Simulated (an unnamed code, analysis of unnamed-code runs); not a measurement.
# Formation energy and levels of the vacancy V_O (site 2) in Li2Si2O5 (Ccc2)

Charge states of V_O (site 2) in Li2Si2O5 (Ccc2), set against the band edges. Model: a cell of 216 host atoms with 1 O taken out.

Method: place-levels on PBEsol runs: charge-transition levels and formation energies with image-charge correction and potential alignment at the atomic sites, in the unnamed code.

### Step 1. Set-up

The cell holds 215 atoms: 48 Li, 48 Si and 119 O. Cell: a = 11.652 Å, b = 14.671 Å, c = 14.369 Å, α = 90.0°, β = 90.0°, γ = 90.0°. It derives from Li2Si2O5 (space group Ccc2). Nearest the centre at fractional (0.453, 0.363, 0.643): Si52 at 1.66 Å, Si190 at 1.66 Å, Li75 at 2.04 Å, O174 at 2.64 Å, O210 at 2.64 Å, O204 at 2.65 Å, O60 at 2.67 Å, O58 at 2.67 Å.

Screening for the image-charge correction: ε∞ = (2.52, 2.54, 2.57), ε0 = (5.05, 4.97, 5.61), from a response run on this crystal (DFPT, PBEsol) at that run's own cell.

The cell's shortest repeat is 11.7 Å.

### Step 2. What was run first

A transition level is the Fermi level at which two charge states cost the same, so each charge needs its own total energy, at its own relaxed structure.

Each atom starts 0.08 Å or so off its site in a random direction. Forces are taken at the zone centre alone. The cell holds 1 electron fewer than the neutral one, with a uniform background that keeps it neutral on the whole. The electron count is odd, so at least one spin is unpaired; this run locks the moment at 1 μB.

The sampling was tested on the host first: at the k-points planned (1x1x1 Gamma-centred) its energy lies 0.000 eV an atom from the dense-mesh value, under the bound of 0.02 eV set for this test; that bounds the host's error, not the defect's.

One of the inputs; charge, spin and start change from state to state.

qp1_M1.relax_smeared/input.yaml

```yaml
crystal:
  lattice:
    - [-5.82605845, 0.0, 0.0]
    - [0.0, 14.67097031, 0.0]
    - [0.0, 0.0, -4.78970753]
  atoms:
    - { symbol: Li, position: [0.1520884, 0.05748751, 0.5963174] }
    - { symbol: Li, position: [0.6520884, 0.55748751, 0.5963174] }
    - { symbol: Li, position: [0.1520884, 0.94251249, 0.0963174] }
    - { symbol: Li, position: [0.6520884, 0.44251249, 0.0963174] }
    - { symbol: Li, position: [0.3479116, 0.55748751, 0.0963174] }
    - { symbol: Li, position: [0.8479116, 0.05748751, 0.0963174] }
    - { symbol: Li, position: [0.3479116, 0.44251249, 0.5963174] }
    - { symbol: Li, position: [0.8479116, 0.94251249, 0.5963174] }
    - { symbol: Si, position: [0.34408784, 0.14774883, 0.09358496] }
    - { symbol: Si, position: [0.84408784, 0.64774883, 0.09358496] }
    - { symbol: Si, position: [0.15591216, 0.35225117, 0.09358496] }
    - { symbol: Si, position: [0.65591216, 0.85225117, 0.09358496] }
    - { symbol: Si, position: [0.15591216, 0.64774883, 0.59358496] }
    - { symbol: Si, position: [0.65591216, 0.14774883, 0.59358496] }
    - { symbol: Si, position: [0.34408784, 0.85225117, 0.59358496] }
    - { symbol: Si, position: [0.84408784, 0.35225117, 0.59358496] }
    - { symbol: O, position: [0.33174718, 0.57100984, 0.49888785] }
    - { symbol: O, position: [0.83174718, 0.07100984, 0.49888785] }
    - { symbol: O, position: [0.33174718, 0.42899016, 0.99888785] }
    - { symbol: O, position: [0.83174718, 0.92899016, 0.99888785] }
    - { symbol: O, position: [0.25, 0.75, 0.53445223] }
    - { symbol: O, position: [0.75, 0.25, 0.53445223] }
    - { symbol: O, position: [0.16825282, 0.92899016, 0.49888785] }
    - { symbol: O, position: [0.66825282, 0.42899016, 0.49888785] }
    - { symbol: O, position: [0.25, 0.25, 0.03445223] }
    - { symbol: O, position: [0.75, 0.75, 0.03445223] }
    - { symbol: O, position: [0.40512966, 0.8628393, 0.93031634] }
    - { symbol: O, position: [0.90512966, 0.3628393, 0.93031634] }
    - { symbol: O, position: [0.40512966, 0.1371607, 0.43031634] }
    - { symbol: O, position: [0.90512966, 0.6371607, 0.43031634] }
    - { symbol: O, position: [0.09487034, 0.3628393, 0.43031634] }
    - { symbol: O, position: [0.59487034, 0.8628393, 0.43031634] }
    - { symbol: O, position: [0.09487034, 0.6371607, 0.93031634] }
    - { symbol: O, position: [0.59487034, 0.1371607, 0.93031634] }
    - { symbol: O, position: [0.16825282, 0.07100984, 0.99888785] }
    - { symbol: O, position: [0.66825282, 0.57100984, 0.99888785] }
  supercell: [2, 1, 3]
  defects: [{ vacancy: 63 }]
total_charge: 1
basis:
  ecutwfc: 420
  xc_grid: 2
hamiltonian:
  xc: pbesol
kpoints:
  mp_grid: { grid: [1, 1, 1] }
magnetization:
  spin_polarized: true
  initial_magnetization: 1
  spin_locking: { lock_magnetization: hard }
scf:
  occupations: { method: fermi_dirac, width: 0.01 }
  max_iter: 100
output:
  forces: true
  charged_corrections: { epsilon: [2.52, 2.54, 2.57], static_epsilon: [5.05, 4.97, 5.61] }
relax:
  f_tol: 0.01
  max_steps: 80
  random_displacement: { amplitude: 0.08, seed: 7 }
checkpoint:
  write: "../qp1_M1.relax_smeared.run"
  compress: false
  write_wavefunctions: true
  write_every: 100000
```

Run with:

```
$ dft run input.yaml --threads 4 --pin off --max-ram 15073MiB --backend cpu --events-out ev --progress --plain --runs-dir out
```

The run of this state that the levels use, under PBEsol:

qp1_M1.point/input.yaml

```yaml
crystal:
  checkpoint: "../qp1_M1.relax_smeared.run"
  host: checkpoint
total_charge: 1
basis:
  ecutwfc: 420
  xc_grid: 2
hamiltonian:
  xc: pbesol
kpoints:
  mp_grid: { grid: [1, 1, 1] }
magnetization:
  spin_polarized: true
  initial_magnetization: 1
  spin_locking: { lock_magnetization: hard }
scf:
  occupations: { method: fermi_dirac, width: 0.01 }
  max_iter: 100
output:
  forces: true
  eigenvalues: true
  charged_corrections:
    epsilon: [2.52, 2.54, 2.57]
    static_epsilon: [5.05, 4.97, 5.61]
    defect_position: [0.452565, 0.362839, 0.643439]
  eigenstates: { localisation: true }
  populations: true
  efg: {}
  band_densities: [{ bands: [v1, v1] }, { bands: [c1, c1] }]
  write_density: true
  write_potential: true
  volumetric_format: npy
  elf: true
checkpoint:
  read: "../qp1_M1.relax_smeared.run"
  write: "../qp1_M1.point.run"
  compress: false
  write_wavefunctions: false
  write_every: 100000
```

Relaxations under PBEsol at the zone centre alone; times on 4 threads of Arm Neoverse V2, shared host:

| charge | moment (μB) | occupations | outcome | steps | largest displacement against the far atoms (Å) | time |
| --- | --- | --- | --- | --- | --- | --- |
| +1 | 1 | fermi-dirac | converged | 12 | 0.34 | 19 min |
| 0 | 0 | fermi-dirac | converged | 14 | 0.37 | 9.1 min |

Single points under PBEsol at the zone centre alone; times on 4 threads of Arm Neoverse V2, shared host:

| charge | moment (μB) | occupations | outcome | time |
| --- | --- | --- | --- | --- |
| +1 | 1 | fermi-dirac | converged | 2.1 min |
| 0 | 0 | fermi-dirac | converged | 56 s |

Distances (Å) from the ideal centre to the nearest atoms after relaxation with PBEsol:

| charge | moment (μB) | 1. | 2. | 3. | 4. | 5. | 6. |
| --- | --- | --- | --- | --- | --- | --- | --- |
| 0 | 0 | Si 1.40 | Si 1.49 | Li 2.15 | O 2.33 | O 2.39 | O 2.51 |
| +1 | 1 | Si 1.61 | Si 1.70 | Li 2.22 | O 2.36 | O 2.48 | O 2.52 |

### Step 3. Placing the levels, PBEsol

A charged cell interacts with its images and the background, and its potential has another zero than the host's. place-levels removes the first by a point-charge model, screened by the static dielectric constant since the ions have relaxed around the charge, and the second by comparing potentials at atoms far from the defect.

The host is a run of the defect-free crystal in the same cutoffs, grids and k-points, so that basis and sampling errors cancel in part in the differences. Its band edges come from a run of the primitive cell that searches the zone for them. The host is run in a cell of 108 atoms on a matching mesh. Chemical potentials are energies per atom of O (O2 molecule), run with the same functional and cutoff.

levels.point.yaml

```yaml
host:
  run: host.point.run
  levels_from: { run: edges.point.run }
states: [qp1_M1.point.run, q0.point.run]
geometry_from:
  qp1_M1.point.run: qp1_M1.relax_smeared.run
  q0.point.run: q0.relax_smeared.run
  host.point.run: host.relax.run
chemical_potentials:
  O:
    energy: -558.282649
    dataset: "<sha256 of the dataset>"
epsilon: [2.52, 2.54, 2.57]
static_epsilon: [5.05, 4.97, 5.61]
vertical:
  - { from: qp1_M1.point.run, to: qp1_M1.point_neutral.run }
```

Run with:

```
$ dft place-levels levels.point.yaml -- --threads 4 --pin off --max-ram 15073MiB
```

Numbers of over 12 decimals in the logs are rounded to 6 here.

The log of the run:

```text
[... repeated set-up lines and file paths are left out, and long positions are rounded to six places ...]
(+1/0) 0.465 eV above the valence edge, 4.742 eV under the conduction edge
formation energy of charge +1: +5.182 eV with the Fermi level at the valence edge
formation energy of charge 0: +5.647 eV with the Fermi level at the valence edge
vertical +1 to 0: no energy, since no alignment is typed
  the change from vertical[0].from (qp1_M1.point.run) to vertical[0].to (qp1_M1.point_neutral.run): by its potential at epsilon [2.52, 2.54, 2.57] it stands at 0.495 0.349 0.619, with an rms radius of about 1.8 Å (1.1 0.6 1.3 Å across the planes of the cell's [...]
  edges by pbesol of host.levels_from (edges.point.run), its mesh sampled to repeats of 28.74 Å (the valence edge +0.006 eV and the conduction edge -0.000 eV from those of the host's own run), gap 5.207 eV; the host is sampled to repeats of 11.65 Å
  the defect's cells are sampled to repeats of 11.65 Å, like sampling
  charge +1: -106587.7077 eV with its correction of +0.235 eV, at epsilon [5.05, 4.97, 5.61], aligned at sites: -0.0516 eV, mean over 141 atomic sites at or beyond 5.83 Å from the defect at [0.4526, 0.3628, 0.6434], with -0.001384 for the charge's moments and [...]
  charge 0: +0.000 eV for its dipole among its images, +0.001 omitted
  of states[0] (qp1_M1.point.run): its only k-point is the zone centre, where a defect's energies can be off by tenths of an eV or more: see "From the zone centre to a mesh" in the quickstart; stability_check_not_made
  of states[1] (q0.point.run): its only k-point is the zone centre, where a defect's energies can be off by tenths of an eV or more: see "From the zone centre to a mesh" in the quickstart
  of vertical[0].from (qp1_M1.point.run): its only k-point is the zone centre, where a defect's energies can be off by tenths of an eV or more: see "From the zone centre to a mesh" in the quickstart; stability_check_not_made
  of vertical[0].to (qp1_M1.point_neutral.run): its only k-point is the zone centre, where a defect's energies can be off by tenths of an eV or more: see "From the zone centre to a mesh" in the quickstart
```

It took 0.42 s on 4 threads of Arm Neoverse V2, shared host.

Levels between the charges placed, in eV above the valence top:

|  | gap (eV) | (+1/0) |
| --- | --- | --- |
| PBEsol | 5.21 | 0.47 |

Corrections by state:

| charge | moment (μB) | image terms and alignment (eV) | band filling (eV) | ε used | over the lowest of its charge, as the program ranks them, band filling apart (eV) |
| --- | --- | --- | --- | --- | --- |
| +1 | 1.0 | 0.235 | - | principal values (4.97, 5.05, 5.61) | 0.000 |
| 0 | 0.0 | 0.000 | - | - | 0.000 |

The charged structures listed were also run neutral, and place-levels reads from each pair, by the potential or the spins, how wide the charge is by which they differ; that can be the carrier of either run.

| charge | rms radius (Å) | spread where it is widest against the cell (Å) | wide from (Å) | reading |
| --- | --- | --- | --- | --- |
| +1 | 1.8 | 1.12 | 2.02 | narrow |

The neutral runs of these pairs need not share the spin of the lowest neutral state, and very wide values only mean spread over the cell.

From the program's caveats on the states, each cut to its opening words:

- charge +1 (1 μB), 0: its only k-point is the zone centre, where a defect's energies can be off by tenths of an eV or more
- charge +1 (1 μB): flagged: stability check not made

Chemical potentials of the elements' reference phases, run alike. Formation energies (elemental references), with the Fermi level at the valence top and at the conduction bottom (gap 5.21 eV):

| charge | at valence top (eV) | at conduction bottom (eV) | correction included (eV) |
| --- | --- | --- | --- |
| +1 | 5.18 | 10.39 | 0.24 |
| 0 | 5.65 | 5.65 | 0.00 |

| Fermi level (eV) | lowest formation energy (eV) |
| --- | --- |
| 0.00 | 5.18 |
| 0.47 | 5.65 |
| 0.95 | 5.65 |
| 1.42 | 5.65 |
| 1.89 | 5.65 |
| 2.37 | 5.65 |
| 2.84 | 5.65 |
| 3.32 | 5.65 |
| 3.79 | 5.65 |
| 4.26 | 5.65 |
| 4.73 | 5.65 |
| 5.21 | 5.65 |

### Step 4. Results

```
gap of the host                                                             : 5.21 eV (PBEsol)
level (plus 1/0)                                                            : 0.47 eV above the valence top
lowest of the charges placed, just above the valence top (0.02 eV)          : +1
lowest of the charges placed, just below the conduction bottom (0.02 eV)    : 0
lowest formation energy at mid-gap of the charges run, elemental references : 5.65 eV
```

Of the charges placed (0 and +1), the lowest changes at 0.47 eV (+1/0) above the valence top, in a gap of 5.21 eV. Charges above +1 and below 0 were not placed, so these runs say nothing of levels that involve them. States placed: +1 at 1 μB; 0 at 0 μB. Other spin states or structures, where not listed, weren't placed. What this leaves open: PBEsol makes the gap too small and tends to spread out bound carriers; where a gas molecule sets a chemical potential or the host's formation energy, its binding is uncorrected.

[Logs are printed without paths, hosts, clocks, repeated set-up lines and the standing remarks that a program may print on its own settings, such as how far it seeks lower states.]

[Hosts, paths, dates, database ids (printed as entryN), source tags and the programs' standing remarks are cut or masked in the printed files.]

[Where a table of states has a column of steps, it counts the stored structures, which are thinned; the runs took as many ionic steps or more.]

[A defect's name tells the site on which it was built; relaxed atoms can leave that site.]

[For some hosts the program warned that the k-mesh of the response run may be too coarse for force constants and the static dielectric constant; such warnings are not shown here.]
